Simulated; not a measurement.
# Trilayer T-CdI2: surface electronic structure

Wanted: the bands by layer, the work function or ionisation potential, and valence spectra of trilayer T-CdI2. Spin–orbit coupling is left out of the bands unless a step names it.

Main program and level: unnamed code; DFT, PBEsol, plane-wave PAW, default files, scalar-relativistic.

This is a report of a sequence of runs, with most program output left out.

### Step 1. Starting point

The cell holds 9 atoms: 6 I and 3 Cd. Its edges and angles: a = 4.244 Å, b = 4.244 Å, c = 32.137 Å, α = 90.0°, β = 90.0°, γ = 120.0°. It derives from CdI2. How the cell was made: sheets cut from a layered crystal; 3 sheets; fields of 0 to 0.4 V/Å follow. Regions: L1, 1 atom (1 I); L2, 1 atom (1 Cd); L3, 1 atom (1 I); mid, 1 atom (1 Cd); rest, 5 atoms (4 I and 1 Cd). Vacuum lies along c.

### Step 2. Layer-resolved bands, DOS and potential

The main run: bands along the zone's path, each state's share in the top and middle regions, the DOS and the planar potential.

File input.yaml:

```yaml
crystal:
  lattice:
    - [4.2440000002, 0.0, 0.0]
    - [-2.1220000001, 3.6754118138, 0.0]
    - [0.0, 0.0, 32.1365256]
  atoms:
    - { symbol: I, position: [0.3333333333, 0.6666666667, 0.752655919] }
    - { symbol: Cd, position: [0.0, 0.0, 0.7003761497] }
    - { symbol: I, position: [0.6666666667, 0.3333333333, 0.6483611291] }
    - { symbol: I, position: [0.3333333333, 0.6666666667, 0.5519090856] }
    - { symbol: Cd, position: [0.0, 0.0, 0.5] }
    - { symbol: I, position: [0.6666666667, 0.3333333333, 0.4480909144] }
    - { symbol: I, position: [0.3333333333, 0.6666666667, 0.3516388709] }
    - { symbol: Cd, position: [0.0, 0.0, 0.2996238503] }
    - { symbol: I, position: [0.6666666667, 0.3333333333, 0.247344081] }
kpoints:
  mp_grid: { grid: [6, 6, 1] }
scf:
  occupations: { method: fermi_dirac, width: 0.02 }
  n_extra_bands: 17
hamiltonian:
  xc: pbesol
  pseudopotentials: { kind: paw }
output:
  forces: true
  write_potential: true
  volumetric_format: []
  dos:
    projected: true
    de: 0.05
    e_range: [-30, 12]
    method: { smearing: { sigma: 0.12, scheme: gaussian } }
  eigenstates:
    kpoints:
      - [0.33333333, 0.33333333, 0.0]
      - [0.31666667, 0.31666667, 0.0]
      - [0.3, 0.3, 0.0]
      - [0.28333333, 0.28333333, 0.0]
      - [0.26666667, 0.26666667, 0.0]
      - [0.25, 0.25, 0.0]
      # [... 40 more points ...]
      - [0.36666667, 0.26666667, 0.0]
      - [0.35, 0.3, 0.0]
    e_range: [-8.0, 6.0]
    unfold:
      supercell_matrix: [[1, 0, 0], [0, 1, 0], [0, 0, 1]]
      layers:
        axis: 3
        edges: [0.122875, 0.325632, 0.421712, 0.578288, 0.674368, 0.877125]
```

Launch:

```console
> dft run input.yaml --threads 4 --pin off --max-ram 11264MiB --backend cpu --events-out ev --progress --plain --runs-dir out
```

Elapsed: 32 s, on 4 threads of Arm Neoverse V2, shared host; peak memory 1.9 GiB.

Numbers from this step:

```yaml
free_energy: -69150.8835 eV
fermi_energy: 2.894 eV
symmetry_operations: 12
gap_on_the_k_mesh: 2.391 eV
zero_of_energy: valence-band maximum
share_of_occupied_states_in_no_projected_shell: 0.0098 of the occupied states in the window
ionisation_potential_upper_face: 6.215 eV
upper_vacuum_level_less_the_lowest_empty_level_kohn_sham_affinity: 3.887 eV
ionisation_potential_lower_face: 6.215 eV
gap_on_the_path: 2.328 eV
```

A(k,E), total over k along the path and E. Zero: valence-band maximum.

Ten even steps from '0' (0.0 eV⁻¹) to '9' (12.4 eV⁻¹), each cell a mean:
```
223456565411111356654444554432
233234422368886433223333334432
111222345310001221111000122111
000000000230002322122333200000
000000000003331000000000000000
111111223211111221100000000011
222222100121112111222100023222
000000000000100000001222210000
000000000000000000000000000000
000000000000000000000000000000
000000000000000000000000000000
222232234678997555444333322222
333334565687678864333344444333
212343345521112345544433322112
334443442000000023222233344433
654333200000000000222111112456
111100011111111111111222222111
333333321111111112233322222333
000000000000000000000011110000
000000000000000000000000000000
000000000000000000000000000000
000000000000000000000000000000
```
Columns: k along the path (Å⁻¹) from 0 to 2.34; rows upwards: E (eV) from -6.49 to 6.91.

A(k,E), top over k along the path and E. Zero: valence-band maximum.

Values in eV⁻¹, 12 rows by 16 columns, each cell a mean:
```
0.89 0.96 1.27 1.26 1.17 1.21 1.56 1.36 1.30 1.55 1.37 1.35 1.31 1.39 1.27 0.91
0.32 0.35 0.46 0.76 1.04 0.83 0.31 0.54 0.93 0.59 0.53 0.52 0.55 0.55 0.37 0.32
0.07 0.05 0.05 0.08 0.11 0.31 0.55 0.48 0.16 0.11 0.06 0.06 0.07 0.04 0.04 0.07
0.53 0.54 0.55 0.53 0.51 0.53 0.53 0.53 0.52 0.53 0.56 0.44 0.34 0.50 0.55 0.53
0.03 0.03 0.03 0.02 0.03 0.03 0.06 0.04 0.03 0.03 0.06 0.18 0.28 0.11 0.04 0.03
0.03 0.04 0.04 0.05 0.06 0.08 0.11 0.09 0.07 0.06 0.05 0.05 0.05 0.04 0.04 0.03
0.75 0.74 0.76 1.11 1.30 1.86 2.12 2.05 1.58 1.05 0.99 1.00 1.00 0.98 0.82 0.75
0.58 0.84 1.06 1.07 1.15 0.58 0.29 0.38 0.88 1.23 1.03 0.95 0.97 0.94 0.82 0.59
1.28 1.04 0.79 0.41 0.12 0.15 0.18 0.17 0.12 0.28 0.54 0.55 0.47 0.56 0.93 1.27
0.57 0.56 0.56 0.55 0.52 0.45 0.41 0.43 0.48 0.54 0.56 0.63 0.69 0.66 0.58 0.57
0.04 0.04 0.03 0.02 0.02 0.02 0.02 0.02 0.02 0.02 0.03 0.04 0.06 0.05 0.04 0.04
0.01 0.01 0.01 0.01 0.01 0.01 0.01 0.01 0.01 0.01 0.01 0.01 0.01 0.01 0.01 0.01
```
Columns: k along the path (Å⁻¹) from 0 to 2.34; rows upwards: E (eV) from -6.49 to 6.91.

A(k,E), middle over k along the path and E. Zero: valence-band maximum.

Ten even steps from '_' (0.01 eV⁻¹) to '@' (3.67 eV⁻¹), each cell a mean:
```
::--====****++++==--..______..::--++++==----------==--==--::
..........--==::::--++********==--::....::::::::::::----....
......::::::::====::__________..::::::..__________::::......
__________________----______::--::....::::------::..________
______________________------..______________________________
............::::--::::........::::....__________________....
......::::::..____......__............::::....__..::--::....
________________________..____________......::::::..________
____________________________________________________________
____________________________________________________________
____________________________________________________________
----------------++**##@@@@@@##**++++++==------::----::::----
....::::::--==++++**####**######++--::::------==------::....
::::::------======++--......::====++++====--------::::..::::
::--======----==::______________::::--::::--------==------::
**++==----==::____________________..::::............--==++**
::::::::..____......................__..::::::::::::::::::::
--------------::..................::::------::::::::::------
__________________________________________....::::....______
____________________________________________________________
____________________________________________________________
____________________________________________________________
```
Columns: k along the path (Å⁻¹) from 0 to 2.34; rows upwards: E (eV) from -6.49 to 6.91.

Peaks of A(k,E) at the labelled points: for each region the eleven nearest the zero at most, each over 6 % of that point's highest, and the highest may be left out; weight and spread sum the levels within three half widths or 0.3 eV, so near peaks share levels. Peaks of the spectral function, the first 40 of 99 rows:

| point | weight on | E (eV) | A (1/eV) | weight near the peak | rms spread of levels (eV) |
| --- | --- | --- | --- | --- | --- |
| K | total | -3.91 | 7.482 | 3 | 0.081 |
| K | total | -2.87 | 9.011 | 4 | 0.138 |
| K | total | -2.59 | 10.11 | 7 | 0.225 |
| K | total | -2.29 | 11.44 | 4 | 0.085 |
| K | total | -1.99 | 5.569 | 2 | 0.096 |
| K | total | -1.09 | 8.335 | 2 | 0 |
| K | total | -0.63 | 8.494 | 2 | 0 |
| K | total | -0.21 | 8.359 | 2 | 0 |
| K | total | 2.71 | 4.202 | 1 | 0 |
| K | total | 3.11 | 4.294 | 1 | 0 |
| K | total | 3.53 | 4.198 | 1 | 0 |
| K | top | -3.91 | 1.948 | 0.656 | 0.065 |
| K | top | -2.87 | 1.043 | 0.751 | 0.122 |
| K | top | -2.59 | 2.564 | 1.369 | 0.196 |
| K | top | -2.29 | 2.649 | 0.894 | 0.079 |
| K | top | -2.01 | 0.981 | 0.904 | 0.111 |
| K | top | -1.09 | 1.714 | 0.407 | 0 |
| K | top | -0.63 | 2.409 | 0.584 | 0 |
| K | top | -0.21 | 1.209 | 0.277 | 0 |
| K | top | 2.71 | 0.697 | 0.159 | 0 |
| K | top | 3.11 | 1.388 | 0.335 | 0 |
| K | top | 3.53 | 0.809 | 0.188 | 0 |
| K | middle | -4.05 | 2.682 | 0.965 | 0.094 |
| K | middle | -3.85 | 1.756 | 0.965 | 0.094 |
| K | middle | -2.87 | 4.094 | 1.06 | 0.071 |
| K | middle | -2.31 | 3.615 | 1.281 | 0.084 |
| K | middle | -1.99 | 2.009 | 0.433 | 0.028 |
| K | middle | -1.09 | 2.774 | 0.682 | 0 |
| K | middle | -0.63 | 0.583 | 0.092 | 0 |
| K | middle | -0.21 | 3.298 | 0.817 | 0 |
| K | middle | 2.71 | 1.683 | 0.416 | 0 |
| K | middle | 3.53 | 1.757 | 0.435 | 0 |
| K | middle | 5.71 | 2.677 | 0.673 | 0 |
| Γ | total | -3.85 | 4.254 | 1 | 0 |
| Γ | total | -3.49 | 4.32 | 1 | 0 |
| Γ | total | -3.09 | 4.206 | 1 | 0 |
| Γ | total | -1.49 | 4.309 | 1 | 0 |
| Γ | total | -0.81 | 5.769 | 3 | 0.123 |
| Γ | total | -0.47 | 16.47 | 8 | 0.132 |
| Γ | total | -0.11 | 20.04 | 9 | 0.12 |

The DOS has structure finer than the step of the table below, so its rows give means over 1 eV, whole bins alone (the curve runs from -14.1 to 6.98 eV). Peaks (eV: height): total -11.5: 30.3, -7.4: 88.2, -0.7: 15.5, 6.5: 14.5; I 5p -3.9: 6.90, -1.7: 11.2, -0.7: 14.7, -0.2: 14.9; Cd 4d -7.4: 86.1; I 5s -11.5: 28.9; Cd 5s -11.9: 0.588, -3.9: 4.05, 3.1: 3.51.

* holds the states left over by the projection beside any projected weight of its own. The DOS by E, zero at the valence-band maximum; means over each step; values in states/eV/cell:

| E (eV) | total | I 5p | Cd 4d | I 5s | Cd 5s | Cd 5p* |
| --- | --- | --- | --- | --- | --- | --- |
| -13 | 0.00288 | 0 | 0 | 0.00239 | 4.8e-4 | 0 |
| -12 | 8.30 | 0.0700 | 0.174 | 7.69 | 0.360 | 0.0126 |
| -11 | 3.69 | 0.0187 | 0.125 | 3.52 | 0.0213 | 0.00699 |
| -10 | 0 | 0 | 0 | 0 | 0 | 0 |
| -9 | 0 | 0 | 0 | 0 | 0 | 0 |
| -8 | 7.75 | 0.203 | 7.50 | 0.0326 | 0.00353 | 0.00765 |
| -7 | 22.3 | 0.353 | 21.6 | 0.248 | 0.0137 | 0.0153 |
| -6 | 0 | 0 | 0 | 0 | 0 | 0 |
| -5 | 0 | 3.9e-5 | 0 | 0 | 2.1e-5 | 0 |
| -4 | 5.20 | 3.17 | 0.0715 | 0.191 | 1.73 | 0.0320 |
| -3 | 4.45 | 3.96 | 0.0472 | 0.0893 | 0.244 | 0.118 |
| -2 | 8.46 | 7.98 | 0.0786 | 0.0385 | 0.0825 | 0.284 |
| -1 | 10.6 | 10.1 | 0.177 | 0.0259 | 0.0435 | 0.250 |
| 0 | 7.27 | 7.02 | 0.177 | 0.00503 | 0.0139 | 0.0576 |
| 1 | 0 | 0 | 0 | 0 | 0 | 0 |
| 2 | 0.379 | 0.129 | 6.1e-4 | 0.00684 | 0.205 | 0.0375 |
| 3 | 5.25 | 1.96 | 0.00523 | 0.102 | 2.62 | 0.563 |
| 4 | 0.535 | 0.143 | 3.3e-4 | 0.0139 | 0.188 | 0.190 |
| 5 | 3.13 | 0.0857 | 4.1e-4 | 0.00919 | 0.0799 | 2.95 |
| 6 | 10.4 | 0.258 | 0.00188 | 0.0101 | 0.0907 | 10.0 |

This run's widths, added to any smearing of the DOS itself: Gaussian 0.45 eV, Lorentzian 0.2 eV plus 0.05 an eV of depth. Intensity against binding energy, zero at the valence-band maximum; values in % of the maximum within 13 eV:

| binding energy (eV) | 21.2 eV | 40.8 eV | 1486.7 eV | 2150 eV | 8047.8 eV |
| --- | --- | --- | --- | --- | --- |
| -1.0 | 3.19 | 0.284 | 0.667 | 0.852 | 2.72 |
| -0.5 | 9.59 | 0.563 | 1.73 | 2.30 | 7.87 |
| 0.0 | 59.6 | 2.66 | 9.94 | 13.4 | 47.8 |
| 0.5 | 95.9 | 4.32 | 15.6 | 21.1 | 75.4 |
| 1.0 | 78.4 | 3.40 | 12.6 | 17.1 | 61.6 |
| 1.5 | 69.6 | 2.80 | 11.2 | 15.3 | 55.5 |
| 2.0 | 62.0 | 2.58 | 10.1 | 13.8 | 50.1 |
| 2.5 | 46.5 | 2.11 | 7.90 | 10.7 | 38.5 |
| 3.0 | 35.0 | 1.83 | 6.38 | 8.57 | 31.1 |
| 3.5 | 29.8 | 1.90 | 6.46 | 8.65 | 33.1 |
| 4.0 | 26.1 | 2.04 | 6.20 | 8.20 | 30.9 |
| 4.5 | 8.63 | 1.66 | 2.87 | 3.45 | 10.0 |
| 5.0 | 4.48 | 2.08 | 2.51 | 2.71 | 5.06 |
| 5.5 | 4.58 | 3.24 | 3.49 | 3.62 | 5.09 |
| 6.0 | 6.86 | 6.00 | 6.17 | 6.27 | 7.42 |
| 6.5 | 15.6 | 15.1 | 15.2 | 15.3 | 16.2 |
| 7.0 | 57.1 | 57.2 | 57.0 | 57.0 | 57.6 |
| 7.5 | 96.1 | 95.8 | 96.0 | 96.0 | 95.8 |
| 8.0 | 34.6 | 34.1 | 34.5 | 34.6 | 35.5 |
| 8.5 | 10.4 | 10.1 | 10.4 | 10.6 | 12.3 |
| 9.0 | 4.85 | 4.64 | 5.00 | 5.16 | 7.69 |
| 9.5 | 2.84 | 2.69 | 3.21 | 3.45 | 7.27 |
| 10.0 | 1.89 | 1.81 | 2.67 | 3.08 | 9.59 |
| 10.5 | - | 1.42 | 3.20 | 4.05 | 17.7 |
| 11.0 | - | 1.53 | 6.50 | 8.86 | 47.0 |
| 11.5 | - | 1.98 | 12.4 | 17.4 | 97.6 |
| 12.0 | - | 1.34 | 8.89 | 12.5 | 70.4 |
| 12.5 | - | 0.733 | 3.73 | 5.16 | 28.2 |
| 13.0 | - | 0.491 | 1.73 | 2.32 | 11.8 |
| 13.5 | - | 0.376 | 1.03 | 1.34 | 6.30 |
| 14.0 | - | 0.306 | 0.709 | 0.901 | 3.96 |

Maxima picked by a test of local sharpness, so broad peaks and shoulders can be missing; peaks within 0.45 eV of a curve's cut are left out. Valence peaks, by row:

| photon energy (eV) | binding energy (eV) | height (% of the maximum within 13 eV) | main shell | its share (%) |
| --- | --- | --- | --- | --- |
| 21.2 | 7.391 | 100 | Cd 4d | 95.94 |
| 21.2 | 3.741 | 31.03 | I 5p | 96.15 |
| 21.2 | 0.5411 | 96.15 | I 5p | 98.53 |
| 40.8 | 7.391 | 100 | Cd 4d | 99.86 |
| 40.8 | 0.5411 | 4.339 | I 5p | 67.9 |
| 1487 | 11.59 | 12.67 | I 5s | 86.78 |
| 1487 | 7.391 | 100 | Cd 4d | 98.89 |
| 1487 | 3.741 | 7.036 | I 5p | 64.36 |
| 1487 | 0.4911 | 15.61 | I 5p | 90.65 |
| 2150 | 11.59 | 17.76 | I 5s | 90.12 |
| 2150 | 7.391 | 100 | Cd 4d | 98.42 |
| 2150 | 3.741 | 9.416 | I 5p | 66.85 |
| 2150 | 0.4911 | 21.15 | I 5p | 92.9 |
| 8048 | 11.59 | 100 | I 5s | 97.18 |
| 8048 | 7.391 | 99.77 | Cd 4d | 92.42 |
| 8048 | 3.741 | 36.34 | I 5p | 64.86 |
| 8048 | 0.4911 | 75.48 | I 5p | 97.22 |

From the valence-band maximum. Table of planar mean, electrostatic potential by z:

| z (Å) | planar mean, electrostatic potential (eV) |
| --- | --- |
| 0 | 6.21 |
| 2 | 6.21 |
| 4 | 6.21 |
| 6 | 6.05 |
| 8 | -0.0609 |
| 10 | -2.03 |
| 12 | 0.909 |
| 14 | -0.180 |
| 16 | -2.63 |
| 18 | -0.134 |
| 20 | 1.97 |
| 22 | -1.70 |
| 24 | -0.405 |
| 26 | 5.97 |
| 28 | 6.21 |
| 30 | 6.21 |

Table of broadened DOS, unweighted empty DOS by E, zero at the valence-band maximum; read off at these points:

| E (eV) | broadened DOS, unweighted empty DOS (states/eV/cell) |
| --- | --- |
| 1.500 | 3.3e-4 |
| 1.750 | 0.0123 |
| 2.000 | 0.168 |
| 2.250 | 0.870 |
| 2.500 | 2.28 |
| 2.750 | 4.23 |
| 3.000 | 5.96 |
| 3.134 | 6.19 |
| 3.250 | 5.76 |
| 3.500 | 3.47 |
| 3.750 | 1.11 |
| 4.000 | 0.291 |
| 4.250 | 0.321 |
| 4.500 | 0.663 |
| 4.750 | 2.28 |
| 5.000 | 4.23 |
| 5.250 | 4.24 |
| 5.500 | 5.32 |
| 5.750 | 8.41 |
| 6.000 | 10.4 |
| 6.250 | 12.0 |

Recipe: projected DOS times atomic cross section and asymmetry factor (linear light, 54.7° from the polarisation), occupied states only, Fermi edge at 20 K, a Lorentzian width of 0.2 eV growing by 0.05 eV per eV of binding energy, and a resolution of 0.45 eV. Each atom is damped by exp[−depth/(λ cos θ)], θ = 30° from the normal, λ from the universal curve. Curves are cut 10 eV under the photon energy, above any shell that the free atom's threshold puts out of reach, or at the lower edge of the window: 10.5 eV at 21.2 eV, 14.1 eV at 40.8 eV, 14.1 eV at 1486.7 eV, 14.1 eV at 2150 eV and 14.1 eV at 8047.8 eV. A star in tables and legends marks shells that hold the states left over by the projection (1.0 % of the filled ones), a stand-in for orbitals that the files don't project on. Matrix elements of the solid and inelastic losses aren't modelled, nor non-dipole terms, which matter above 3 keV.

How the area divides among the shells (%):

| shell | 21.2 eV | 40.8 eV | 1486.7 eV | 2150 eV | 8047.8 eV |
| --- | --- | --- | --- | --- | --- |
| I 5s | 0.0 | 0.6 | 9.9 | 12.8 | 32.4 |
| I 5p | 69.0 | 6.0 | 21.9 | 26.8 | 41.8 |
| Cd 5s | 0.0 | 0.1 | 0.8 | 1.0 | 2.5 |
| Cd 4d | 30.8 | 93.3 | 67.3 | 59.2 | 23.1 |

Cross sections used, in Mb an electron:

| shell | 21.2 eV | 40.8 eV | 1486.7 eV | 2150 eV | 8047.8 eV |
| --- | --- | --- | --- | --- | --- |
| I 5s | - | 0.050 | 9.6e-4 | 4.9e-4 | 3.8e-5 |
| I 5p | 1.9 | 0.19 | 7.5e-4 | 3.7e-4 | 1.8e-5 |
| Cd 5s | 0.0084 | 0.029 | 3.6e-4 | 1.9e-4 | 1.4e-5 |
| Cd 4d | 0.96 | 3.6 | 0.0026 | 9.0e-4 | 1.1e-5 |

Regions along c: top from 21.7 to 28.2 Å, middle from 13.6 to 18.6 Å.

States with weight above 0.08 nearest the zero at K of the zone, within the window kept, -4.1 to 7.0 eV (levels that the program groups as degenerate share a row):

| E (eV) | weight, total | weight, top | weight, middle |
| --- | --- | --- | --- |
| -2.87 | 2.00 | 0.20 | 0.98 |
| -2.59 | 2.00 | 0.56 | 0.07 |
| -2.42 | 1.00 | 0.14 | 0.49 |
| -2.29 | 2.00 | 0.48 | 0.70 |
| -2.18 | 1.00 | 0.28 | 0.01 |
| -1.99 | 1.00 | 0.15 | 0.42 |
| -1.10 | 2.00 | 0.41 | 0.68 |
| -0.62 | 2.00 | 0.58 | 0.09 |
| -0.21 | 2.00 | 0.28 | 0.82 |
| 2.71 | 1.00 | 0.16 | 0.42 |

States with weight above 0.08 nearest the zero at Γ of the zone, within the window kept, -4.1 to 7.0 eV (levels that the program groups as degenerate share a row):

| E (eV) | weight, total | weight, top | weight, middle |
| --- | --- | --- | --- |
| -1.49 | 1.00 | 0.20 | 0.29 |
| -0.82 | 1.00 | 0.29 | 0.06 |
| -0.56 | 2.00 | 0.10 | 1.18 |
| -0.47 | 2.00 | 0.34 | 0.19 |
| -0.38 | 2.00 | 0.43 | 0.60 |
| -0.21 | 2.00 | 0.49 | 0.88 |
| -0.16 | 1.00 | 0.16 | 0.36 |
| -0.10 | 2.00 | 0.59 | 0.09 |
| -0.04 | 2.00 | 0.29 | 0.79 |
| 2.55 | 1.00 | 0.20 | 0.35 |

States with weight above 0.08 nearest the zero at M of the zone, within the window kept, -4.1 to 7.0 eV (levels that the program groups as degenerate share a row):

| E (eV) | weight, total | weight, top | weight, middle |
| --- | --- | --- | --- |
| -1.69 | 1.00 | 0.30 | 0.05 |
| -1.56 | 1.00 | 0.27 | 0.02 |
| -1.44 | 1.00 | 0.21 | 0.35 |
| -1.28 | 1.00 | 0.21 | 0.33 |
| -0.71 | 1.00 | 0.17 | 0.32 |
| -0.50 | 1.00 | 0.17 | 0.47 |
| -0.47 | 1.00 | 0.29 | 0.06 |
| -0.43 | 1.00 | 0.17 | 0.37 |
| -0.28 | 1.00 | 0.28 | 0.02 |
| -0.11 | 1.00 | 0.13 | 0.44 |

The largest force component on a free atom is 0.072 eV/Å, so the geometry isn't quite at rest for these settings.

### Step 3. Field of 0.05 V/Å

A field of 0.05 V/Å is put across the sheets, as a gate would, with the atoms held; the dipole correction keeps the images out.

input.yaml, the sections that differ from step 2:

```yaml
kpoints:
  mp_grid: { grid: [6, 6, 1] }
  band_path:
    path:
      - [0.3333333333333, 0.3333333333333, 0.0]
      - [0.0, 0.0, 0.0]
      - [0.5, 0.0, 0.0]
      - [0.3333333333333, 0.3333333333333, 0.0]
    npoints: 16
output:
  forces: true
  write_potential: true
  volumetric_format: []
  fatbands: true
efield:
  axis: 3
  dipole_correction: true
  amplitude: 0.05
# crystal, scf, hamiltonian: as in step 2
```

Elapsed: 81 s, on 4 threads; peak memory 2 GiB.

Numbers from this step:

* free energy: -69150.8853 eV
* Fermi energy: 2.887 eV
* symmetry operations: 6
* gap on the k-mesh: 2.355 eV
* gap on the path: 2.305 eV
* least direct gap on the path: 2.465 eV
* valence top on path: 0.048 eV
* dipole of the cell along the normal: 0.069 e*A

Electronic bands along the path, in eV, zero at the valence-band maximum; v1 is the highest filled band, c1 the lowest empty one:

| point | v4 | v3 | v2 | v1 | c1 | c2 | c3 |
| --- | --- | --- | --- | --- | --- | --- | --- |
| K | -0.64 | -0.63 | -0.23 | -0.22 | 2.69 | 3.10 | 3.52 |
| halfway | -0.65 | -0.48 | -0.14 | -0.03 | 3.24 | 3.31 | 3.39 |
| Γ | -0.12 | -0.12 | -0.03 | -0.03 | 2.53 | 2.99 | 3.50 |
| halfway | -0.36 | -0.17 | -0.06 | -0.03 | 2.89 | 3.19 | 3.47 |
| M | -0.50 | -0.42 | -0.30 | -0.11 | 2.35 | 2.44 | 2.63 |
| halfway | -0.64 | -0.55 | -0.30 | -0.20 | 2.77 | 2.90 | 3.02 |
| K | -0.64 | -0.63 | -0.23 | -0.22 | 2.69 | 3.10 | 3.52 |

The two runs compared:

| quantity | this run | base run | difference |
| --- | --- | --- | --- |
| gap on the path (eV) | 2.3055 | 2.3280 | -0.0225 |
| gap on the k-mesh (eV) | 2.3549 | 2.3913 | -0.0364 |

One result that differs is the gap on the k-mesh, 2.35 eV against 2.39 eV.

(Continued in part 2 of 2.)

[Logs are printed without paths, hosts, clocks, repeated set-up lines and the standing remarks that a program may print on its own settings, such as how far it seeks lower states.]

[Hosts, paths, dates, database ids (printed as entryN), source tags and the programs' standing remarks are cut or masked in the printed files.]

[Maps of the electrostatic potential energy from the program leave out the sawtooth potential of an applied field or a dipole correction, so their vacuum need not be flat; work functions include it.]
